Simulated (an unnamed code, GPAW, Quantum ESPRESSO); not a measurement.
# Monolayer T-SnS2: surface electronic structure, part 8 of 9

Aim: the bands that angle-resolved photoemission would see on monolayer T-SnS2, and the vacuum level. Spin–orbit coupling is left out of the bands unless a step names it.

unnamed code, Quantum ESPRESSO 7.5 and GPAW 26.7.0; DFT, LDA, plane-wave PAW, default files, scalar-relativistic (the session's first sound run).

So far. Step 4 (Bands by layer): The largest force component on a free atom is 0.087 eV/Å. The relaxation held a dispersion term that this run leaves out, so the two needn't agree; the term doesn't enter the levels.

## (11) GPAW with atomic orbitals

This step: DFT, LDA, PAW datasets of GPAW, numerical atomic orbitals (LCAO), scalar-relativistic (GPAW 26.7.0).

An atomic-orbital basis pays off in large cells; this run shows what it costs in accuracy.

run.py reads:

```python
import json
import numpy as np
from ase import Atoms
from ase.parallel import paropen
from gpaw import GPAW, PW, FermiDirac, Mixer, MixerDif, setup_paths

atoms = Atoms(['S', 'Sn', 'S'],
              cell=[[3.675847, 0.0, 0.0], [-1.837923, 3.183377, 0.0], [0.0, 0.0, 17.922064]],
              scaled_positions=[[0.666667, 0.333333, 0.580253], [0.333333, 0.666667, 0.5], [0.0, 0.0, 0.419747]],
              pbc=(True, True, True))
params = dict(mode='lcao',
              xc='LDA',
              kpts={'size': (12, 12, 1), 'gamma': True},
              occupations=FermiDirac(0.02),
              nbands=-8,
              maxiter=200,
              txt='gs.txt',
              basis='dzp',
              h=0.2,
              mixer=Mixer(0.05, 8, 80))
atoms.calc = calc = GPAW(**params)
atoms.get_potential_energy()
ef = calc.get_fermi_level()
nk, ns = len(calc.get_ibz_k_points()), calc.get_number_of_spins()
out = dict(free=atoms.get_potential_energy(force_consistent=True), ef=ef, nel=calc.get_number_of_electrons(), cell=atoms.cell[:], frac=atoms.get_scaled_positions(wrap=False),
           eig=[[calc.get_eigenvalues(k, s) for k in range(nk)] for s in range(ns)], forces=atoms.get_forces(apply_constraint=False))
out['v'] = calc.get_electrostatic_potential().mean(axis=(0, 1))
out['site_potential'] = calc.get_atomic_electrostatic_potentials()
dos = calc.dos(shift_fermi_level=False)
e = ef + np.arange(-30, 12, 0.05)
out['e'], out['dos'] = e - ef, dos.raw_dos(e, width=0.12)
kpts = [[0.333333, 0.333333, 0.0], [0.316667, 0.316667, 0.0], [0.3, 0.3, 0.0], [0.283333, 0.283333, 0.0], ..., [0.35, 0.3, 0.0]]  # list cut here
bands = calc.fixed_density(kpts=kpts, symmetry='off', txt='bands.txt')
out['band_e'] = [[bands.get_eigenvalues(k, s) for k in range(len(kpts))] for s in range(ns)]
bands.write('bands.gpw', mode='all')
with paropen('out.json', 'w') as f:
    json.dump(out, f, default=lambda a: a.tolist())
```

On the command line:

```bash
> OMP_NUM_THREADS=1 mpirun -n 8 gpaw python run.py > run.log
```

Numbers of over 12 decimals in the logs are rounded to 6 here.

What it wrote:

```text
__  _  _
 | _ |_)|_||  |
 |__||  | ||/\| - 26.7.0

units:  Angstrom and eV
cores:  8
OpenMP: True

Versions:

Paths:

Git-hashes:

OMP_NUM_THREADS: 1

Environment variables:
  GPAW_CPUPY:          False
  GPAW_DEBUG:          False
  GPAW_MPI_BACKEND:    cgpaw
  GPAW_MPI_OPTIONS:    None
  GPAW_NO_C_EXTENSION: False
  GPAW_NO_GPU_MPI:     False
  GPAW_TRACE:          False
  GPAW_USE_GPUS:       False

Input parameters:
  mode=LCAO(),
  basis={'default': 'dzp'},
  h=0.2,
  kpts=MonkhorstPack(size=(12, 12, 1), gamma=True),
  maxiter=200,
  mixer=Pulay(name='pulay', nmaxold=8, beta=0.05, weight=80, sigma=0.015, g_ss=None),
  nbands=-8,
  occupations=Occupations(name='fermi-dirac', width=0.02, fixmagmom=False),
  xc=XC(name='LDA')

            S
        Sn

       S

Atoms  # Å, Bohr magnetons
|   | symbol |         x |        y |         z |    initial magnetic moments |
|---|--------|-----------|----------|-----------|-----------------------------|
| 0 |      S |  1.837926 | 1.061125 | 10.399331 | ( 0.0000,  0.0000,  0.0000) |
| 1 |     Sn | -0.000002 | 2.122252 |  8.961032 | ( 0.0000,  0.0000,  0.0000) |
| 2 |      S |  0.000000 | 0.000000 |  7.522733 | ( 0.0000,  0.0000,  0.0000) |

Unit cell  # Å
| periodic |         x |        y |         z |   lengths |     angles |
|----------|-----------|----------|-----------|-----------|------------|
|      yes |  3.675847 | 0.000000 |  0.000000 |  3.675847 |  90.000000 |
|      yes | -1.837923 | 3.183377 |  0.000000 |  3.675847 |  90.000000 |
|      yes |  0.000000 | 0.000000 | 17.922064 | 17.922064 | 119.999992 |

Number of symmetries: 1
Symmetry operations  # r_c * U_cc + t_c -> r_c
|   | kind |            matrix            |
|---|------|------------------------------|
| 0 |  E   |  1, 0, 0,  0, 1, 0,  0, 0, 1 |

BZ-sampling:
  Number of BZ points: 144
  Number of IBZ points: 74

  Monkhorst-Pack size: [12, 12, 1]
  Monkhorst-Pack shift: [0.041667, 0.041667, 0.0]

K-points  # in reciprocal-cell coordinates
|     |                                coordinates |     weight |
|-----|--------------------------------------------|------------|
|   0 | ( -0.00000000,  -0.00000000,   0.00000000) | 0.00694444 |
|   1 | ( -0.00000000,   0.08333333,   0.00000000) | 0.01388889 |
|   2 | ( -0.00000000,   0.16666667,   0.00000000) | 0.01388889 |
|   3 | ( -0.00000000,   0.25000000,   0.00000000) | 0.01388889 |
|   4 | ( -0.00000000,   0.33333333,   0.00000000) | 0.01388889 |
|   5 | ( -0.00000000,   0.41666667,   0.00000000) | 0.01388889 |
|   6 | ( -0.00000000,   0.50000000,   0.00000000) | 0.00694444 |
|   7 | (  0.08333333,  -0.41666667,   0.00000000) | 0.01388889 |
|   8 | (  0.08333333,  -0.33333333,   0.00000000) | 0.01388889 |
|   9 | (  0.08333333,  -0.25000000,   0.00000000) | 0.01388889 |
| ... |                                            |            |
|  73 | (  0.50000000,   0.50000000,   0.00000000) | 0.00694444 |

basis functions: 49
Spin-components: 1 (collinear spins)
Bands:           21
Projectors:      16
Spin-degeneracy: 2
Datatype:        <class 'complex'>

  Storage: CPU
  Wave functions: 1_218_336 bytes (152_292 per core)

Parallelization:
  kpt:    8
  domain: 1
  band:   1

Density:
  Valence electrons: 26.0
  Components: 1
  Grid points: [16 16 88]
  Charge: 0.0  # |e|

Potential:
  Grid points: [16 16 88]

species:
  S:
    name:    Sulfur
    Z:       16.0
    valence: 6
    core:    10
    charge:  0.0  # [|e|]
    file:    S.LDA.gz
    compensation charges:
      type: gauss
      rc: 0.24  # [Å]
      lmax: 2
    cutoffs:
      filter: 1.77  # [Å]
      core: 1.66  # [Å]
    projectors
    | kind |    occ | energy [eV] | rcut [Å] |
    |------|--------|-------------|----------|
    |   3s |  2.000 |     -17.278 |    0.974 |
    |   3p |  4.000 |      -7.106 |    0.979 |
    |    s |        |       9.933 |    0.974 |
    |    p |        |      20.105 |    0.979 |
    |    d |        |       0.000 |    0.900 |

    LCAO basis set for S:
      Name: dzp
      File: S.dzp.basis.gz
      Number of radial functions: 5
      Number of spherical harmonics: 13
        l=0, rc=5.5156 Bohr: 3s-sz confined orbital
        l=1, rc=6.9375 Bohr: 3p-sz confined orbital
        l=0, rc=3.0469 Bohr: 3s-dz split-valence wave
        l=1, rc=3.9375 Bohr: 3p-dz split-valence wave
        l=2, rc=6.9375 Bohr: d-type Gaussian polarization
      Number of RI-basis functions 0

  Sn:
    name:    Tin
    Z:       50.0
    valence: 14
    core:    36
    charge:  0.0  # [|e|]
    file:    Sn.LDA.gz
    compensation charges:
      type: gauss
      rc: 0.38  # [Å]
      lmax: 2
    cutoffs:
      filter: 2.23  # [Å]
      core: 2.35  # [Å]
    projectors
    | kind |    occ | energy [eV] | rcut [Å] |
    |------|--------|-------------|----------|
    |   5s |  2.000 |     -10.799 |    1.201 |
    |   5p |  2.000 |      -3.869 |    1.270 |
    |   4d | 10.000 |     -25.910 |    1.185 |
    |    s |        |      16.413 |    1.201 |
    |    p |        |      23.342 |    1.270 |
    |    d |        |       1.302 |    1.185 |

    LCAO basis set for Sn:
      Name: dzp
      File: Sn.dzp.basis.gz
      Number of radial functions: 7
      Number of spherical harmonics: 23
        l=0, rc=7.1250 Bohr: 5s-sz confined orbital
        l=1, rc=9.5469 Bohr: 5p-sz confined orbital
        l=2, rc=4.0625 Bohr: 4d-sz confined orbital
        l=0, rc=4.1250 Bohr: 5s-dz split-valence wave
        l=1, rc=5.6719 Bohr: 5p-dz split-valence wave
        l=2, rc=2.5938 Bohr: 4d-dz split-valence wave
        l=2, rc=9.5469 Bohr: d-type Gaussian polarization
      Number of RI-basis functions 0

Reference energy: -189514.754698  # eV

eigensolver:
  <gpaw.new.lcao.eigensolver.LCAOEigensolver object at 0x1412c33a1640>
density mixing:
  Pulay-Mixer
  Linear mixing parameters: 0.05
  Old densities: 8
  Fourier metric: weight=80, sigma=0.015

occupation numbers:
  Fermi-Dirac:
    width: 0.0200  # eV

FastPoissonSolver using
    Stencil: 8*3+1=25 point O(h^6) finite-difference Laplacian
    FFT axes: [np.int64(0), np.int64(1), np.int64(2)]
    FST axes: []

xc functional:
  name: None
interpolation: tri-quintic # 5. degree polynomial

            S
        Sn

       S

Atoms  # Å, Bohr magnetons
|   | symbol |         x |        y |         z |    initial magnetic moments |
|---|--------|-----------|----------|-----------|-----------------------------|
| 0 |      S |  1.837926 | 1.061125 | 10.399331 | ( 0.0000,  0.0000,  0.0000) |
| 1 |     Sn | -0.000002 | 2.122252 |  8.961032 | ( 0.0000,  0.0000,  0.0000) |
| 2 |      S |  0.000000 | 0.000000 |  7.522733 | ( 0.0000,  0.0000,  0.0000) |

Unit cell  # Å
| periodic |         x |        y |         z |   lengths |     angles |
|----------|-----------|----------|-----------|-----------|------------|
|      yes |  3.675847 | 0.000000 |  0.000000 |  3.675847 |  90.000000 |
|      yes | -1.837923 | 3.183377 |  0.000000 |  3.675847 |  90.000000 |
|      yes |  0.000000 | 0.000000 | 17.922064 | 17.922064 | 119.999992 |

Number of symmetries: 1
Symmetry operations  # r_c * U_cc + t_c -> r_c
|   | kind |            matrix            |
|---|------|------------------------------|
| 0 |  E   |  1, 0, 0,  0, 1, 0,  0, 0, 1 |

BZ-sampling:
  Number of BZ points: 144
  Number of IBZ points: 74

  Monkhorst-Pack size: [12, 12, 1]
  Monkhorst-Pack shift: [0.041667, 0.041667, 0.0]

K-points  # in reciprocal-cell coordinates
|     |                                coordinates |     weight |
|-----|--------------------------------------------|------------|
|   0 | ( -0.00000000,  -0.00000000,   0.00000000) | 0.00694444 |
|   1 | ( -0.00000000,   0.08333333,   0.00000000) | 0.01388889 |
|   2 | ( -0.00000000,   0.16666667,   0.00000000) | 0.01388889 |
|   3 | ( -0.00000000,   0.25000000,   0.00000000) | 0.01388889 |
|   4 | ( -0.00000000,   0.33333333,   0.00000000) | 0.01388889 |
|   5 | ( -0.00000000,   0.41666667,   0.00000000) | 0.01388889 |
|   6 | ( -0.00000000,   0.50000000,   0.00000000) | 0.00694444 |
|   7 | (  0.08333333,  -0.41666667,   0.00000000) | 0.01388889 |
|   8 | (  0.08333333,  -0.33333333,   0.00000000) | 0.01388889 |
|   9 | (  0.08333333,  -0.25000000,   0.00000000) | 0.01388889 |
| ... |                                            |            |
|  73 | (  0.50000000,   0.50000000,   0.00000000) | 0.00694444 |

basis functions: 49
Spin-components: 1 (collinear spins)
Bands:           21
Projectors:      16
Spin-degeneracy: 2
Datatype:        <class 'complex'>

  Storage: CPU
  Wave functions: 1_218_336 bytes (152_292 per core)

Parallelization:
  kpt:    8
  domain: 1
  band:   1

Density:
  Valence electrons: 26.0
  Components: 1
  Grid points: [16 16 88]
  Charge: 0.0  # |e|

Potential:
  Grid points: [16 16 88]

species:
  S:
    name:    Sulfur
    Z:       16.0
    valence: 6
    core:    10
    charge:  0.0  # [|e|]
    file:    S.LDA.gz
    compensation charges:
      type: gauss
      rc: 0.24  # [Å]
      lmax: 2
    cutoffs:
      filter: 1.77  # [Å]
      core: 1.66  # [Å]
    projectors
    | kind |    occ | energy [eV] | rcut [Å] |
    |------|--------|-------------|----------|
    |   3s |  2.000 |     -17.278 |    0.974 |
    |   3p |  4.000 |      -7.106 |    0.979 |
    |    s |        |       9.933 |    0.974 |
    |    p |        |      20.105 |    0.979 |
    |    d |        |       0.000 |    0.900 |

    LCAO basis set for S:
      Name: dzp
      File: S.dzp.basis.gz
      Number of radial functions: 5
      Number of spherical harmonics: 13
        l=0, rc=5.5156 Bohr: 3s-sz confined orbital
        l=1, rc=6.9375 Bohr: 3p-sz confined orbital
        l=0, rc=3.0469 Bohr: 3s-dz split-valence wave
        l=1, rc=3.9375 Bohr: 3p-dz split-valence wave
        l=2, rc=6.9375 Bohr: d-type Gaussian polarization
      Number of RI-basis functions 0

  Sn:
    name:    Tin
    Z:       50.0
    valence: 14
    core:    36
    charge:  0.0  # [|e|]
    file:    Sn.LDA.gz
    compensation charges:
      type: gauss
      rc: 0.38  # [Å]
      lmax: 2
    cutoffs:
      filter: 2.23  # [Å]
      core: 2.35  # [Å]
    projectors
    | kind |    occ | energy [eV] | rcut [Å] |
    |------|--------|-------------|----------|
    |   5s |  2.000 |     -10.799 |    1.201 |
    |   5p |  2.000 |      -3.869 |    1.270 |
    |   4d | 10.000 |     -25.910 |    1.185 |
    |    s |        |      16.413 |    1.201 |
    |    p |        |      23.342 |    1.270 |
    |    d |        |       1.302 |    1.185 |

    LCAO basis set for Sn:
      Name: dzp
      File: Sn.dzp.basis.gz
      Number of radial functions: 7
      Number of spherical harmonics: 23
        l=0, rc=7.1250 Bohr: 5s-sz confined orbital
        l=1, rc=9.5469 Bohr: 5p-sz confined orbital
        l=2, rc=4.0625 Bohr: 4d-sz confined orbital
        l=0, rc=4.1250 Bohr: 5s-dz split-valence wave
        l=1, rc=5.6719 Bohr: 5p-dz split-valence wave
        l=2, rc=2.5938 Bohr: 4d-dz split-valence wave
        l=2, rc=9.5469 Bohr: d-type Gaussian polarization
      Number of RI-basis functions 0

Reference energy: -189514.754698  # eV

eigensolver:
  <gpaw.new.lcao.eigensolver.LCAOEigensolver object at 0x1412c3321700>
density mixing:
  Pulay-Mixer
  Linear mixing parameters: 0.05
  Old densities: 8
  Fourier metric: weight=80, sigma=0.015

occupation numbers:
  Fermi-Dirac:
    width: 0.0200  # eV

FastPoissonSolver using
    Stencil: 8*3+1=25 point O(h^6) finite-difference Laplacian
    FFT axes: [np.int64(0), np.int64(1), np.int64(2)]
    FST axes: []

xc functional:
  name: None
interpolation: tri-quintic # 5. degree polynomial

convergence criteria:
- Maximum [total energy] change in last 3 cyles: 0.0005 eV / valence electron
- Maximum integral of absolute [dens]ity change: 0.0001 electrons / valence electron
- Maximum integral of absolute [eigenst]ate change: 4e-08 eV^2 / valence electron
maximum number of iterations: 200

SCF iterations
|iter     |      energy | eigst |  dens |
|---------|-------------|-------|-------|
|iter:   1|  -14.188011 |      c|       |
|iter:   2|  -14.152541 |      c| -1.32 |
|iter:   3|  -14.037779 |      c| -1.35 |
|iter:   4|  -14.017869 |      c| -1.60 |
|iter:   5|  -14.018675 |      c| -2.18 |
|iter:   6|  -14.016170c|      c| -2.48 |
|iter:   7|  -14.016147c|      c| -2.95 |
|iter:   8|  -14.016104c|      c| -3.31 |
|iter:   9|  -14.016103c|      c| -3.74 |
|iter:  10|  -14.016103c|      c| -3.82 |
|iter:  11|  -14.016101c|      c| -3.95 |
|iter:  12|  -14.016101c|      c| -4.78c|

Converged in 12 steps
Energy contributions relative to reference atoms: (reference = -189514.754698)

Energy contributions:
  Kinetic:          25.672119
  Coulomb:         -22.956831
  Zero:              0.188662
  External:          0.000000
  Xc:              -16.920050
  Entropy:          -0.000000
  Spinorbit:         0.000000
  ----------------------------
  Free energy:     -14.016101
  Extrapolated:    -14.016101

dipole moment: (-7.234246, -9.430108, 0.000007)  # |e|*Ang

Fermi level: -2.126
Eigenvalues  # (at kpt = [-0.000, -0.000, 0.000])
| band index |      eig [eV] | occ [0-2] |
|------------|---------------|-----------|
|          0 |       -24.049 |     2.000 |
|        ... |               |           |
|          5 |       -16.868 |     2.000 |
|          6 |       -14.901 |     2.000 |
|          7 |        -8.056 |     2.000 |
|          8 |        -3.889 |     2.000 |
|          9 |        -3.812 |     2.000 |
|         10 |        -3.811 |     2.000 |
|         11 |        -3.459 |     2.000 |
|         12 |        -3.458 |     2.000 |
|         13 |        -0.920 |     0.000 |
|         14 |         0.535 |     0.000 |
|         15 |         2.096 |     0.000 |
|         16 |         2.096 |     0.000 |
|         17 |         7.190 |     0.000 |
|         18 |         7.191 |     0.000 |
|         19 |         7.371 |     0.000 |
|         20 |         9.075 |     0.000 |

Gap: 1.579 eV
Transition (v -> c):
  (s=0, k=24, n=12, [0.17, -0.00, 0.00]) -> (s=0, k=73, n=13, [0.50, 0.50, 0.00])
Direct/indirect transitions are different
Direct gap: 1.837 eV
Transition at: (s=0, k=6, n=12, [-0.00, 0.50, 0.00])

Forces  # eV/Ang
|        x |        y |        z |
|----------|----------|----------|
| -0.00107 |  0.00062 |  0.37153 |  # S    0
|  0.00001 | -0.00001 | -0.00165 |  # Sn   1
|  0.00106 | -0.00061 | -0.18475 |  # S    2


Max RSS: 243.148  # MiB
```

This step gave:

```
free energy                                                         : -14.02 eV
Fermi energy                                                        : -2.126 eV
gap on the k-mesh                                                   : 1.579 eV
ionisation potential, upper face                                    : 6.922 eV
upper vacuum level less the lowest empty level (Kohn–Sham affinity) : 5.343 eV
ionisation potential, lower face                                    : 6.922 eV
```

A(k,E), total over k along the path and E. Zero: valence-band maximum.

Values in eV⁻¹, 12 rows by 16 columns, each cell a mean:
```
0.0 0.0 0.1 0.5 1.3 1.4 1.7 1.5 1.0 0.9 0.9 0.9 0.9 0.7 0.0 0.0
0.0 0.0 0.0 0.1 0.1 0.7 0.9 0.9 0.4 0.1 0.0 0.1 0.1 0.0 0.0 0.0
0.9 0.9 0.9 0.9 0.9 0.8 0.3 0.7 0.9 0.6 0.1 0.0 0.0 0.0 0.5 0.9
0.1 0.1 0.1 0.1 0.1 0.1 0.7 0.4 0.1 0.3 0.9 0.9 0.8 0.9 0.4 0.1
0.0 0.0 0.0 0.1 0.1 0.1 0.1 0.1 0.1 0.1 0.1 0.1 0.3 0.1 0.0 0.0
0.9 0.9 1.0 1.0 1.6 2.2 2.6 2.1 1.5 1.6 1.7 1.7 1.7 1.4 1.0 1.0
1.0 1.0 1.0 1.7 1.3 2.1 2.1 2.5 2.3 0.9 0.3 0.3 0.3 0.5 0.9 1.0
0.1 0.5 0.9 0.4 1.6 0.5 0.1 0.2 0.9 1.4 1.8 1.8 1.7 1.1 0.6 0.1
1.3 1.3 1.0 1.6 0.3 0.0 0.0 0.0 0.2 0.9 0.3 0.1 0.2 0.8 1.2 1.3
1.5 1.0 0.9 0.1 0.1 0.1 0.1 0.1 0.1 0.1 0.7 0.9 0.8 0.9 1.1 1.5
0.0 0.0 0.1 0.5 0.9 0.9 0.8 0.9 0.9 0.8 0.1 0.1 0.2 0.1 0.1 0.0
0.0 0.1 0.8 0.5 0.0 0.0 0.0 0.0 0.0 0.2 0.8 0.4 0.0 0.0 0.0 0.0
```
Columns: k along the path (Å⁻¹) from 0 to 2.70; rows upwards: E (eV) from -6.53 to 5.52.

Peaks of A(k,E) at the labelled points: for each region the eleven nearest the zero at most, each over 6 % of that point's highest, and the highest may be left out; weight and spread sum the levels within three half widths or 0.3 eV, so near peaks share levels. Peaks of the spectral function, the first 40 of 49 rows:

| point | weight on | E (eV) | A (1/eV) | weight near the peak | rms spread of levels (eV) |
| --- | --- | --- | --- | --- | --- |
| K | total | -3.65 | 8.04 | 2 | 0 |
| K | total | -3.23 | 4.186 | 1 | 0 |
| K | total | -0.51 | 7.956 | 2 | 0 |
| K | total | 2.83 | 3.987 | 1 | 0 |
| K | top | -3.65 | 2.236 | 0.554 | 0 |
| K | top | -3.21 | 1.402 | 0.339 | 0 |
| K | top | -0.51 | 2.775 | 0.698 | 0 |
| K | top | 2.83 | 1.246 | 0.312 | 0 |
| K | middle | -3.65 | 2.208 | 0.555 | 0 |
| K | middle | -3.23 | 0.442 | 0.094 | 0 |
| K | middle | -0.51 | 1.128 | 0.283 | 0 |
| K | middle | 2.83 | 1.151 | 0.289 | 0 |
| Γ | total | -4.77 | 3.935 | 1 | 0 |
| Γ | total | -0.53 | 10.55 | 3 | 0.036 |
| Γ | total | -0.17 | 8.444 | 2 | 0 |
| Γ | total | 2.37 | 3.991 | 1 | 0 |
| Γ | total | 3.83 | 4.019 | 1 | 0 |
| Γ | total | 5.39 | 7.973 | 2 | 0 |
| Γ | top | -4.77 | 1.193 | 0.303 | 0 |
| Γ | top | -0.53 | 3.383 | 0.958 | 0.036 |
| Γ | top | -0.17 | 2.976 | 0.71 | 0 |
| Γ | top | 2.37 | 0.783 | 0.195 | 0 |
| Γ | top | 3.83 | 1.08 | 0.269 | 0 |
| Γ | top | 5.39 | 1.359 | 0.34 | 0 |
| Γ | middle | -4.77 | 1.28 | 0.326 | 0 |
| Γ | middle | -0.53 | 1.717 | 0.495 | 0.036 |
| Γ | middle | -0.17 | 0.908 | 0.207 | 0 |
| Γ | middle | 2.37 | 1.277 | 0.321 | 0 |
| Γ | middle | 3.83 | 0.744 | 0.183 | 0 |
| Γ | middle | 5.39 | 3.955 | 0.993 | 0 |
| M | total | -4.43 | 3.977 | 1 | 0 |
| M | total | -2.39 | 4.093 | 1 | 0 |
| M | total | -1.91 | 4.081 | 1 | 0 |
| M | total | -0.35 | 5.391 | 2 | 0.058 |
| M | total | -0.27 | 5.397 | 2 | 0.058 |
| M | total | 1.59 | 3.949 | 1 | 0 |
| M | total | 4.91 | 3.99 | 1 | 0 |
| M | top | -4.43 | 1.183 | 0.297 | 0 |
| M | top | -2.39 | 1.059 | 0.257 | 0 |
| M | top | -1.91 | 1.318 | 0.325 | 0 |

(Continued in part 9 of 9.)

[Logs are printed without paths, hosts, clocks, repeated set-up lines and the standing remarks that a program may print on its own settings, such as how far it seeks lower states.]

[Hosts, paths, dates, database ids (printed as entryN), source tags and the programs' standing remarks are cut or masked in the printed files.]

[Maps of the electrostatic potential energy from the unnamed code leave out the sawtooth potential of an applied field or a dipole correction, so their vacuum need not be flat; work functions include it.]
